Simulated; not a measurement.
# Predicting a coupling of EuZn from a short series in isotropic strain

One exchange coupling of EuZn was computed for several values of isotropic strain. Fit a simple law to all rows but one, and predict the row left out.

Main program and level: unnamed code; PBEsol with U = 6 eV on Eu f; plane-wave spin-polarised DFT, collinear, default PAW files, exchange couplings from one run's states.

## Step 1: Starting point

It takes space group Pm-3m (No. 221, cubic). The conventional cell has a = 3.808 Å, b = 3.808 Å, c = 3.808 Å, α = 90.00°, β = 90.00°, γ = 90.00°. Nearest to Eu lie 8 Zn at 3.30 Å. Zn has 8 Eu at 3.30 Å nearest. Farther neighbours are not listed.

Coordinates:

```cif
data_structure
_symmetry_space_group_name_H-M 'Pm-3m'
_symmetry_Int_Tables_number 221
_cell_length_a 3.8080
_cell_length_b 3.8080
_cell_length_c 3.8080
_cell_angle_alpha 90.000
_cell_angle_beta 90.000
_cell_angle_gamma 90.000
_cell_volume 55.22
loop_
_atom_site_label
_atom_site_type_symbol
_atom_site_symmetry_multiplicity
_atom_site_Wyckoff_symbol
_atom_site_fract_x
_atom_site_fract_y
_atom_site_fract_z
_atom_site_occupancy
Eu1 Eu 1 a 0.00000 0.00000 0.00000 1
Zn1 Zn 1 b 0.50000 0.50000 0.50000 1
```

## Step 2: The reference run

Contents of input.yaml:

```yaml
crystal:
  lattice:
    - [3.808, 0.0, 0.0]
    - [0.0, 7.616, 0.0]
    - [0.0, 3.808, 3.808]
  atoms:
    - { symbol: Eu, position: [0.0, 0.0, 0.0], spin: 7.0 }
    - { symbol: Eu, position: [0.0, 0.5, 0.0], spin: -7.0 }
    - { symbol: Zn, position: [0.5, 0.0, 0.5] }
    - { symbol: Zn, position: [0.5, 0.5, 0.5] }
magnetization:
  spin_polarized: true
kpoints:
  mp_grid: { grid: [10, 5, 10] }
  band_path:
    path:
      - [0.0, 0.0, 0.0]
      - [0.0, -0.5, 0.0]
      - [0.0, -1.0, -0.5]
      - [0.0, 0.0, 0.0]
      - [-0.5, 0.0, 0.0]
      - [-0.5, -0.5, 0.0]
      - [-0.5, -1.0, -0.5]
    npoints: 11
hamiltonian:
  xc: pbesol
  hubbard:
    sites: [{ species: Eu, l: f, u_eff: 6.0 }]
    projectors: ortho-atomic
scf:
  occupations: { method: fermi_dirac, width: 0.1 }
  lower_state_search: "off"
output:
  write_bands: true
  eigenstates:
    nscf_kmesh: { grid: [10, 5, 10] }
    top_band: c87
    exchange_couplings: { magnetic: [{ species: Eu }] }
checkpoint:
  read: ground.run
```

On the command line:

```sh
$ dft run input.yaml --threads 4 --pin off --max-ram 8192MiB --backend cpu --events-out ev --progress --plain --runs-dir out
```

Numbers of over 12 decimals in the logs are rounded to 6 here.

Output:

```text
Engine: dft, aarch64-unknown-linux-gnu
Pseudopotentials: kind: paw
Pseudopotential: Eu, paw, valence charge 17, recommended cutoff 420 eV (normal), Eu.paw
Pseudopotential: Zn, paw, valence charge 12, recommended cutoff 420 eV (normal), Zn.paw
Functional definition: PBEsol
  exchange = pbesol_x
  correlation = pbesol_c
Crystal: 4 atoms, lattice volume = 110.439 Å³
Basis set: ecut = 420 eV, 2101 PW (Γ)
[...]
k-point 1 ↑: bands = [... 25 lower, 7.4921, 7.4929, 9.2261, 10.0911, 10.2974, 10.3956, 11.2102, 12.9270, ... 11 higher]
  k-point 2 ↑: bands = [... 25 lower, 7.4936, 7.5004, 8.3772, 9.8277, 10.4071, 10.5403, 11.5543, 12.4411, ... 11 higher]
  k-point 71 ↓: bands = [... 25 lower, 7.5034, 7.5144, 8.5705, 8.7591, 9.3878, 10.0131, 11.8756, 11.9976, ... 11 higher]
Occupation matrices written to <dir>
[key lines of the parts left out:]
SCF converged after 2 iterations
Magnetization: -0.0000 μB (29.0000 up, 29.0000 down)
Free energy (F): -23890.981048 eV
Fermi energy:    9.474155 eV
```

Run time: 7.5 min. Hardware: 4 threads of Arm Neoverse V2, shared host; peak memory 2.7 GiB.

The state is antiferromagnetic, the couplings are taken by the formula for constrained moments, and E = −Σ J_ij e_i·e_j over ordered pairs of unit vectors. The series follows the Eu–Eu pairs at 6.60 Å that are the strongest in this run. The other runs scale the cell and the atoms with it by 1 + ε, without relaxing, and converge the same order anew.

## Step 3: The series

| strain ε (%) | J (meV) | mean-field temperature (K) | largest moment (μB) | cheapest rotation on the mesh | gap |
| --- | --- | --- | --- | --- | --- |
| -4 | 1.131 | 144 | 6.95 | negative | none |
| -2 | ? | ? | ? | ? | ? |
| 0 | 0.8827 | 101 | 6.98 | negative | none |
| +2 | 0.7758 | 86.3 | 7.00 | not negative | none |

The cheapest rotation is the lowest energy of a small turn of the moments; a negative one marks a state that is not the lowest by its couplings. Wanted: J at strain ε = -2 %.

## Step 4: The fit

J is a net of several terms, and no law is assured; as a first guess try a power of the distance, |J| ∝ d^(−n), a straight line of ln|J| against ln(1 + ε): ln|J| = a + b ln(1 + ε), with n = −b.

| x = ln(1 + ε) | y = ln\|J\| | x − x̄ | y − ȳ | fit |
| --- | --- | --- | --- | --- |
| -0.04082 | 0.1231 | -0.0338 | 0.208 | 0.1243 |
| 0 | -0.1248 | 0.00701 | -0.0396 | -0.1286 |
| 0.01980 | -0.2539 | 0.0268 | -0.169 | -0.2513 |

With x̄ = -0.007006 and ȳ = -0.08518, least squares gives b = Σ(x − x̄)(y − ȳ)/Σ(x − x̄)² = -6.196 and a = ȳ − b x̄ = -0.1286. At x = -0.02020 the line gives y = -0.003410, so J = 0.997 meV.

## Step 5: Outcome

- J predicted by the fit: 0.997 meV
- J of the withheld run: 1.01 meV
- mean-field temperature of the withheld run: 122 K
- largest moment of the withheld run: 6.97 μB
- its cheapest rotation and gap: negative, none

What this shows: The fit predicts 0.997 meV, and the withheld run gave 1.01 meV: a miss of 1.4 %. The line holds the rows used within 1 % of J. The mean exponent is n = 6.2; between neighbouring rows it runs from 6.1 to 6.5. In 4 of the 4 runs the program gave no Tyablikov temperature (state not lowest and mean unsettled). Where the cheapest rotation is negative the state is not the lowest by its own couplings, or nearly so, and the mean-field temperature can be that of another order; the fit is made on J alone.

**Limits.** Leaving out the upper third of the empty bands moves the rigid couplings by up to 8.4 % in these runs, a measure of how firm the rows are. Computed site moments are counted inside spheres whose size follows the cell. Atoms were strained with the cell and not relaxed. Couplings of f moments are uncertain: rigid ones can be several times the constrained ones, and both can miss. Temperatures are mean-field values for classical spins, which lie above the model's own transition. Against total energies, these couplings put the other orders at 15 meV («antiferro q=(0,0,1/2) +−», self-consistent 17), 14 meV («ferro +», self-consistent 19) and 23 meV («antiferro q=(1/2,1/2,1/2) +−», self-consistent 23) a magnetic atom above «antiferro q=(0,1/2,1/2) +−» (free energies at a smearing of 0.1 eV; pairs out to 10.8 Å, the last 1 Å of which moves the sums by up to 1.0e-4 meV; q in fractions of the reciprocal vectors of the smallest cell). The cell is a database entry; whether it is the phase that this substance takes at low temperature was not checked, so the results belong to this structure alone. The program's own search for lower states was off in the run that this rests on. The 4f shell is half filled, so it carries no orbital moment to first order.

[Logs and program files are shortened in this print: banners, set-up blocks, solver, clock and traceback lines can be left out without a mark of their own.]

[Logs are printed without paths, hosts, clocks, repeated set-up lines and the standing remarks that a program may print on its own settings, such as how far it seeks lower states.]

[Hosts, paths, dates, database ids (printed as entryN), source tags and the programs' standing remarks are cut or masked in the printed files.]

[Where a cell is said to come from a database of computed structures, the database is the Materials Project.]
